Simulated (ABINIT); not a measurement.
**Mg2Ge (Fm-3m): changed settings of a GW run in ABINIT**

Aim: change inputs of a GW run on Mg2Ge (Fm-3m) and see what moves.

Method: PBE and many-body steps on it, plane waves, in ABINIT 10.8.3.

The database entry behind the starting cell differs from later determinations by our own check (0.1 to 0.3 % short, probably kX units), so it need not match the best structure at ambient conditions.

## (1) Set-up

The structure is cubic, space group Fm-3m (No. 225). The conventional cell has a = 6.378 Å, b = 6.378 Å, c = 6.378 Å, α = 90.00°, β = 90.00°, γ = 90.00°. Nearest to Mg lie 4 Ge at 2.76 Å. Nearest to Ge lie 8 Mg at 2.76 Å. Farther neighbours are not listed.

The cell and positions come from the Crystallography Open Database and are kept as given unless a step says otherwise.

## (2) Screening, 4×4×4 mesh, 107 bands, screening to 136.1 eV

This step: ABINIT 10.8.3; RPA screening on PBE, plane waves, norm-conserving pseudopotentials.

The RPA dielectric matrix is built and inverted for each q.

The input, run.abi:

```
acell 3*1.0 Angstrom
rprim 
  -0.000000000000 3.189000000000 3.189000000000
  3.189000000000 -0.000000000000 3.189000000000
  3.189000000000 3.189000000000 -0.000000000000
ntypat 2
znucl 12 32
natom 3
typat 1 1 2
xred 
  0.250000000000 0.250000000000 0.250000000000
  0.750000000000 0.750000000000 0.750000000000
  0.000000000000 0.000000000000 0.000000000000
pp_dirpath "pseudos"
pseudos "Mg.upf, Ge.upf"
ecut 56
ngkpt 4 4 4
nshiftk 1
shiftk 0 0 0
kptopt 1
chksymbreak 0
istwfk *1
occopt 1
irdwfk 1
optdriver 3
nband 107
ecuteps 5
inclvkb 2
awtr 1
symchi 1
indata_prefix "in"
outdata_prefix "out"
tmpdata_prefix "tmp"
```

Launch:

```
> OMP_NUM_THREADS=1 mpirun -n 8 abinit run.abi > log
```

The program printed:

```text
.Version 10.8.3 of ABINIT. v10.8.2 released Aug 2026.

 Symmetries : space group Fm -3 m (#225); Bravais cF (face-center cubic)
[... echo of the input left out ...]
== DATASET  1 ==================================================================
-   mpi_nproc: 8, omp_nthreads: 1 (-1 if OMP is not activated)

--- !DatasetInfo
iteration_state: {dtset: 1, }
dimensions: {natom: 3, nkpt: 8, mband: 107, nsppol: 1, nspinor: 1, nspden: 1, mpw: 8801, }
cutoff_energies: {ecut:  56.0, pawecutdg:  -1.0, }
electrons: {nelect:   4.20000000E+01, charge:   0.00000000E+00, occopt:   1.00000000E+00, tsmear:   1.00000000E-02, }

 SCREENING: Calculation of the susceptibility and dielectric matrices

 Based on a program developped by R.W. Godby, V. Olevano, G. Onida, and L. Reining.
 Incorporated in ABINIT by V. Olevano, G.-M. Rignanese, and M. Torrent.
.Using double precision arithmetic ; gwpc =  8

[... cell and pseudopotentials left out ...]
--------------------------------------------------------------------------------

 ==== K-mesh for the wavefunctions ====
 Number of points in the irreducible wedge :     8
[... list of points left out ...]
 Together with 48 symmetry operations and time-reversal symmetry
 yields    64 points in the full Brillouin Zone.

 ==== Q-mesh for the screening function ====
 Number of points in the irreducible wedge :     8
[... list of points left out ...]
 Together with 48 symmetry operations and time-reversal symmetry
 yields    64 points in the full Brillouin Zone.

 setmesh: FFT mesh size selected  =    40x   40x   40
          total number of points  =        64000

 vcoul_init : cutoff-mode = AUXILIARY_FUNCTION
 q-points for optical limit:   1
     1)      0.000010    0.000020    0.000030

- screening: taking advantage of time-reversal symmetry
- Maximum band index for partially occupied states nbvw = 21
- Remaining bands to be divided among processors   nbcw = 86
- Number of bands treated by each node ~10

 Number of electrons calculated from density =   42.0000; Expected =   42.0000
 average of density, n =  0.095953
 r_s =    1.3550
 omega_plasma =   29.8803 [eV]

 calculating chi0 at frequencies [eV] :
  1    0.000000E+00    0.000000E+00
  2    0.000000E+00    2.988031E+01

--------------------------------------------------------------------------------
  q-point number  1        q = ( 0.000000, 0.000000, 0.000000) [r.l.u.]
--------------------------------------------------------------------------------
[... chi0 elements left out ...]
 For q-point:  0.000010 0.000020 0.000030
  dielectric constant =  37.3192
  dielectric constant without local fields =  41.9583

  Average fulfillment of the sum rule on Im[epsilon] for q-point    1 :     35.07  [%]
[... wings left out ...]
  q-point number  2        q = ( 0.250000, 0.000000, 0.000000) [r.l.u.]
--------------------------------------------------------------------------------
[... chi0 elements left out ...]
  Average fulfillment of the sum rule on Im[epsilon] for q-point    2 :     40.22  [%]

 [... 6 further q-points ...]
```

Run time: 28 s. Hardware: 8 MPI ranks of AMD EPYC 9R45, shared host; peak memory 3.5 GiB.

This step gave:

* ε∞ with local fields, on this mesh, along the program's q direction: 37.32
* the same without local fields: 41.96
* plasma frequency: 29.88 eV
* plane waves in the screening matrix: 259

Local fields lower ε∞ by 11 %.

## (3) Base

The self-energy is evaluated for the states that the input lists, and the levels follow from it, in one-shot runs by the linearised quasiparticle equation.

This step: G0W0 on PBE, plane waves, norm-conserving pseudopotentials.

run.abi, as its differences from that of step 2:

```diff
@@ -24,8 +24,17 @@
 irdwfk 1
-optdriver 3
+optdriver 4
 nband 107
+gwcalctyp 0
+ecutsigx 56
+symsigma 1
+nkptgw 2
+kptgw 
+  0.0000000000 0.0000000000 0.0000000000
+  0.5000000000 0.5000000000 0.0000000000
+bdgw 
+  19 25
+  20 23
 ecuteps 5
-inclvkb 2
-awtr 1
-symchi 1
+irdscr 1
+ppmodel 1
 indata_prefix "in"
```

The program printed:

```text
.Version 10.8.3 of ABINIT. v10.8.2 released Aug 2026.

 Symmetries : space group Fm -3 m (#225); Bravais cF (face-center cubic)
[... echo of the input left out ...]
== DATASET  1 ==================================================================
-   mpi_nproc: 8, omp_nthreads: 1 (-1 if OMP is not activated)

--- !DatasetInfo
iteration_state: {dtset: 1, }
dimensions: {natom: 3, nkpt: 8, mband: 107, nsppol: 1, nspinor: 1, nspden: 1, mpw: 8801, }
cutoff_energies: {ecut:  56.0, pawecutdg:  -1.0, }
electrons: {nelect:   4.20000000E+01, charge:   0.00000000E+00, occopt:   1.00000000E+00, tsmear:   1.00000000E-02, }

 SIGMA: Calculation of the GW corrections

 Based on a program developped by R.W. Godby, V. Olevano, G. Onida, and L. Reining.
 Incorporated in ABINIT by V. Olevano, G.-M. Rignanese, and M. Torrent.
.Using double precision arithmetic ; gwpc =  8

[... cell and pseudopotentials left out ...]
--------------------------------------------------------------------------------

 ==== K-mesh for the wavefunctions ====
 Number of points in the irreducible wedge :     8
[... list of points left out ...]
 Together with 48 symmetry operations and time-reversal symmetry
 yields    64 points in the full Brillouin Zone.

 ==== Q-mesh for screening function ====
 Number of points in the irreducible wedge :     8
[... list of points left out ...]
 Together with 48 symmetry operations and time-reversal symmetry
 yields    64 points in the full Brillouin Zone.

 vcoul_init : cutoff-mode = AUXILIARY_FUNCTION
 q-points for optical limit:   1
     1)      0.000010    0.000020    0.000030
 setmesh: FFT mesh size selected  =    60x   60x   60
          total number of points  =       216000

 Number of electrons calculated from density =   42.0000; Expected =   42.0000
 average of density, n =  0.095953
 r_s =    1.3550
 omega_plasma =   29.8803 [eV]

 === KS Band Gaps ===
  >>>> For spin  1
   Minimum direct gap =   1.0453 [eV], located at k-point      :   0.0000  0.0000  0.0000
   Fundamental gap    =   0.1347 [eV], Top of valence bands at :   0.0000  0.0000  0.0000
                                       Bottom of conduction at :   0.5000  0.5000  0.0000
 SIGMA fundamental parameters:
 PLASMON POLE MODEL  1
 number of plane-waves for SigmaX                 8801
 number of plane-waves for SigmaC and W            259
 number of plane-waves for wavefunctions          8801
 number of bands                                   107
 number of independent spin polarizations            1
 number of spinorial components                      1
 number of k-points in IBZ                           8
 number of q-points in IBZ                           8
 number of symmetry operations                      48
 number of k-points in BZ                           64
 number of q-points in BZ                           64
 number of frequencies for dSigma/dE                 9
 frequency step for dSigma/dE [eV]                0.25
 number of omega for Sigma on real axis              0
 max omega for Sigma on real axis  [eV]           0.00
 zcut for avoiding poles [eV]                     0.10

 EPSILON^-1 parameters (SCR file):
 dimension of the eps^-1 matrix on file            259
 dimension of the eps^-1 matrix used               259
 number of plane-waves for wavefunctions          8801
 number of bands                                   107
 number of q-points in IBZ                           8
 number of frequencies                               2
 number of real frequencies                          1
 number of imag frequencies                          1

 matrix elements of self-energy operator (all in [eV])

 Perturbative Calculation

--- !SelfEnergy_ee
iteration_state: {dtset: 1, }
kpoint     : [   0.000,    0.000,    0.000, ]
spin       : 1
KS_gap     :    1.045
QP_gap     :    1.602
Delta_QP_KS:    0.557
data: !SigmaeeData |
     Band     E0 <VxcDFT>   SigX SigC(E0)      Z dSigC/dE  Sig(E)    E-E0       E
       19   4.964 -11.379 -12.605   0.766   0.776  -0.289 -11.735  -0.356   4.608
       20   4.964 -11.379 -12.605   0.766   0.776  -0.289 -11.735  -0.356   4.608
       21   4.964 -11.379 -12.605   0.766   0.776  -0.289 -11.735  -0.356   4.608
       22   6.009 -11.247  -7.331  -3.660   0.782  -0.279 -11.046   0.200   6.210
       23   7.774  -9.833  -5.688  -3.968   0.776  -0.288  -9.695   0.138   7.912
       24   7.774  -9.833  -5.688  -3.968   0.776  -0.288  -9.695   0.138   7.912
       25   7.774  -9.833  -5.688  -3.968   0.776  -0.288  -9.695   0.138   7.912

--- !SelfEnergy_ee
iteration_state: {dtset: 1, }
kpoint     : [   0.500,    0.500,    0.000, ]
spin       : 1
KS_gap     :    2.156
QP_gap     :    2.536
Delta_QP_KS:    0.379
data: !SigmaeeData |
     Band     E0 <VxcDFT>   SigX SigC(E0)      Z dSigC/dE  Sig(E)    E-E0       E
       20   2.942 -10.548 -12.606   1.443   0.764  -0.309 -11.017  -0.469   2.473
       21   2.942 -10.548 -12.606   1.443   0.764  -0.309 -11.017  -0.469   2.473
       22   5.099  -8.133  -4.808  -3.440   0.789  -0.267  -8.223  -0.090   5.009
       23   5.507  -9.743  -6.202  -3.498   0.783  -0.278  -9.709   0.034   5.541

== END DATASET(S) ==============================================================
================================================================================

 -outvars: echo values of variables after computation  --------
           etotal      0.0000000000E+00
            nband         107
             nkpt           8
          spgroup         225
 [... the other variables as echoed above ...]

 Calculation completed.
```

Run time: 7.2 s. Hardware: 8 MPI ranks; peak memory 2.6 GiB.

Numbers from this step:

```yaml
g0w0_gap_on_the_points_computed: 0.4010 eV
starting_gap_on_the_mesh: 0.1350 eV
k_of_the_valence_top: 0, 0, 0
k_of_the_conduction_bottom: 0.5, 0.5, 0
z_at_the_valence_top: 0.776
z_at_the_conduction_bottom: 0.789
least_direct_g0w0_gap_on_the_computed_points: 1.602 eV
```

The gap on the mesh goes from 0.13 eV to 0.40 eV, a correction of +0.27 eV.

## (4) Broadening of the poles

run.abi, as its differences from that of step 3:

```diff
@@ -39,2 +39,3 @@
 ppmodel 1
+zcut 0.5 eV
 indata_prefix "in"
```

The program printed:

```text
.Version 10.8.3 of ABINIT. v10.8.2 released Aug 2026.

 Symmetries : space group Fm -3 m (#225); Bravais cF (face-center cubic)
[... echo of the input left out ...]
== DATASET  1 ==================================================================
-   mpi_nproc: 8, omp_nthreads: 1 (-1 if OMP is not activated)

--- !DatasetInfo
iteration_state: {dtset: 1, }
dimensions: {natom: 3, nkpt: 8, mband: 107, nsppol: 1, nspinor: 1, nspden: 1, mpw: 8801, }
cutoff_energies: {ecut:  56.0, pawecutdg:  -1.0, }
electrons: {nelect:   4.20000000E+01, charge:   0.00000000E+00, occopt:   1.00000000E+00, tsmear:   1.00000000E-02, }

 SIGMA: Calculation of the GW corrections

 Based on a program developped by R.W. Godby, V. Olevano, G. Onida, and L. Reining.
 Incorporated in ABINIT by V. Olevano, G.-M. Rignanese, and M. Torrent.
.Using double precision arithmetic ; gwpc =  8

[... cell and pseudopotentials left out ...]
--------------------------------------------------------------------------------

 ==== K-mesh for the wavefunctions ====
 Number of points in the irreducible wedge :     8
[... list of points left out ...]
 Together with 48 symmetry operations and time-reversal symmetry
 yields    64 points in the full Brillouin Zone.

 ==== Q-mesh for screening function ====
 Number of points in the irreducible wedge :     8
[... list of points left out ...]
 Together with 48 symmetry operations and time-reversal symmetry
 yields    64 points in the full Brillouin Zone.

 vcoul_init : cutoff-mode = AUXILIARY_FUNCTION
 q-points for optical limit:   1
     1)      0.000010    0.000020    0.000030
 setmesh: FFT mesh size selected  =    60x   60x   60
          total number of points  =       216000

 Number of electrons calculated from density =   42.0000; Expected =   42.0000
[...]
number of omega for Sigma on real axis              0
 max omega for Sigma on real axis  [eV]           0.00
 zcut for avoiding poles [eV]                     0.50

 EPSILON^-1 parameters (SCR file):
 dimension of the eps^-1 matrix on file            259
 dimension of the eps^-1 matrix used               259
 number of plane-waves for wavefunctions          8801
 number of bands                                   107
 number of q-points in IBZ                           8
 number of frequencies                               2
 number of real frequencies                          1
 number of imag frequencies                          1

 matrix elements of self-energy operator (all in [eV])

 Perturbative Calculation

--- !SelfEnergy_ee
iteration_state: {dtset: 1, }
kpoint     : [   0.000,    0.000,    0.000, ]
spin       : 1
KS_gap     :    1.045
QP_gap     :    1.602
Delta_QP_KS:    0.557
data: !SigmaeeData |
     Band     E0 <VxcDFT>   SigX SigC(E0)      Z dSigC/dE  Sig(E)    E-E0       E
       19   4.964 -11.379 -12.605   0.766   0.776  -0.289 -11.735  -0.356   4.608
       20   4.964 -11.379 -12.605   0.766   0.776  -0.289 -11.735  -0.356   4.608
       21   4.964 -11.379 -12.605   0.766   0.776  -0.289 -11.735  -0.356   4.608
[...]
--- !SelfEnergy_ee
iteration_state: {dtset: 1, }
kpoint     : [   0.500,    0.500,    0.000, ]
spin       : 1
KS_gap     :    2.156
QP_gap     :    2.536
Delta_QP_KS:    0.379
data: !SigmaeeData |
     Band     E0 <VxcDFT>   SigX SigC(E0)      Z dSigC/dE  Sig(E)    E-E0       E
[...]
22   5.099  -8.133  -4.808  -3.440   0.789  -0.267  -8.223  -0.090   5.009
       23   5.507  -9.743  -6.202  -3.498   0.783  -0.278  -9.709   0.034   5.541

== END DATASET(S) ==============================================================
================================================================================

 -outvars: echo values of variables after computation  --------
           etotal      0.0000000000E+00
            nband         107
             nkpt           8
          spgroup         225
 [... the other variables as echoed above ...]

 Calculation completed.
```

Elapsed: 7.3 s, on 8 MPI ranks; peak memory 2.6 GiB; 57 s of CPU time.

Numbers from this step:

```
G0W0 gap on the points computed              : 0.4010 eV
starting gap on the mesh                     : 0.1350 eV
k of the valence top                         : 0, 0, 0
k of the conduction bottom                   : 0.5, 0.5, 0
Z at the valence top                         : 0.776
Z at the conduction bottom                   : 0.789
least direct G0W0 gap on the computed points : 1.602 eV
```

Against G0W0 in ABINIT (4×4×4 mesh, 107 bands, screening to 136.1 eV, Godby-Needs plasmon pole), the gap moves by +0.000 eV.

## (5) Exchange cutoff

run.abi, as its differences from that of step 4:

```diff
@@ -27,3 +27,3 @@
 gwcalctyp 0
-ecutsigx 56
+ecutsigx 112
 symsigma 1
@@ -39,3 +39,2 @@
 ppmodel 1
-zcut 0.5 eV
 indata_prefix "in"
```

The program printed:

```text
.Version 10.8.3 of ABINIT. v10.8.2 released Aug 2026.

 Symmetries : space group Fm -3 m (#225); Bravais cF (face-center cubic)
[... echo of the input left out ...]
== DATASET  1 ==================================================================
-   mpi_nproc: 8, omp_nthreads: 1 (-1 if OMP is not activated)

--- !DatasetInfo
iteration_state: {dtset: 1, }
dimensions: {natom: 3, nkpt: 8, mband: 107, nsppol: 1, nspinor: 1, nspden: 1, mpw: 8801, }
cutoff_energies: {ecut:  56.0, pawecutdg:  -1.0, }
electrons: {nelect:   4.20000000E+01, charge:   0.00000000E+00, occopt:   1.00000000E+00, tsmear:   1.00000000E-02, }

 SIGMA: Calculation of the GW corrections

 Based on a program developped by R.W. Godby, V. Olevano, G. Onida, and L. Reining.
 Incorporated in ABINIT by V. Olevano, G.-M. Rignanese, and M. Torrent.
.Using double precision arithmetic ; gwpc =  8

[... cell and pseudopotentials left out ...]
--------------------------------------------------------------------------------

 ==== K-mesh for the wavefunctions ====
 Number of points in the irreducible wedge :     8
[... list of points left out ...]
 Together with 48 symmetry operations and time-reversal symmetry
 yields    64 points in the full Brillouin Zone.

 ==== Q-mesh for screening function ====
 Number of points in the irreducible wedge :     8
[... list of points left out ...]
 Together with 48 symmetry operations and time-reversal symmetry
 yields    64 points in the full Brillouin Zone.

 vcoul_init : cutoff-mode = AUXILIARY_FUNCTION
 q-points for optical limit:   1
     1)      0.000010    0.000020    0.000030
 setmesh: FFT mesh size selected  =    72x   72x   72
          total number of points  =       373248

 Number of electrons calculated from density =   42.0000; Expected =   42.0000
[...]
number of omega for Sigma on real axis              0
 max omega for Sigma on real axis  [eV]           0.00
 zcut for avoiding poles [eV]                     0.10

 EPSILON^-1 parameters (SCR file):
 dimension of the eps^-1 matrix on file            259
 dimension of the eps^-1 matrix used               259
 number of plane-waves for wavefunctions          8801
 number of bands                                   107
 number of q-points in IBZ                           8
 number of frequencies                               2
 number of real frequencies                          1
 number of imag frequencies                          1

 matrix elements of self-energy operator (all in [eV])

 Perturbative Calculation

--- !SelfEnergy_ee
iteration_state: {dtset: 1, }
kpoint     : [   0.000,    0.000,    0.000, ]
spin       : 1
KS_gap     :    1.045
QP_gap     :    1.607
Delta_QP_KS:    0.561
data: !SigmaeeData |
     Band     E0 <VxcDFT>   SigX SigC(E0)      Z dSigC/dE  Sig(E)    E-E0       E
       19   4.964 -11.379 -12.611   0.766   0.776  -0.289 -11.741  -0.362   4.602
       20   4.964 -11.379 -12.611   0.766   0.776  -0.289 -11.741  -0.362   4.602
       21   4.964 -11.379 -12.611   0.766   0.776  -0.289 -11.741  -0.362   4.602
[...]
--- !SelfEnergy_ee
iteration_state: {dtset: 1, }
kpoint     : [   0.500,    0.500,    0.000, ]
spin       : 1
KS_gap     :    2.156
QP_gap     :    2.538
Delta_QP_KS:    0.381
data: !SigmaeeData |
     Band     E0 <VxcDFT>   SigX SigC(E0)      Z dSigC/dE  Sig(E)    E-E0       E
[...]
22   5.099  -8.133  -4.810  -3.440   0.789  -0.267  -8.225  -0.091   5.007
       23   5.507  -9.743  -6.204  -3.498   0.783  -0.278  -9.711   0.032   5.539

== END DATASET(S) ==============================================================
================================================================================

 -outvars: echo values of variables after computation  --------
           etotal      0.0000000000E+00
            nband         107
             nkpt           8
          spgroup         225
 [... the other variables as echoed above ...]

 Calculation completed.
```

Run time: 8.9 s. Hardware: 8 MPI ranks; peak memory 3 GiB.

Numbers from this step:

```yaml
g0w0_gap_on_the_points_computed: 0.4050 eV
starting_gap_on_the_mesh: 0.1350 eV
k_of_the_valence_top: 0, 0, 0
k_of_the_conduction_bottom: 0.5, 0.5, 0
z_at_the_valence_top: 0.776
z_at_the_conduction_bottom: 0.789
least_direct_g0w0_gap_on_the_computed_points: 1.607 eV
```

(Continued in part 2 of 2.)

[Paths, hosts, dates, memory and timing lines, banners, echoed tables and standing remarks are left out of the program output.]

[Logs are printed without paths, hosts, clocks, repeated set-up lines and the standing remarks that a program may print on its own settings, such as how far it seeks lower states.]

[Runs of the session that timed out or met a known fault of the program may be left out.]

[Hosts, paths, dates, database ids (printed as entryN), source tags and the programs' standing remarks are cut or masked in the printed files.]

[G0W0 gaps are taken among the corrected bands and points alone; a level outside them can change the order at an edge.]

[Where the unnamed code stands beside ABINIT at settings called matched, ABINIT's density can come from a denser mesh and the files from another edition; pairs whose starting gaps differed by over 0.03 eV were left out, so agreement reads better than it is.]
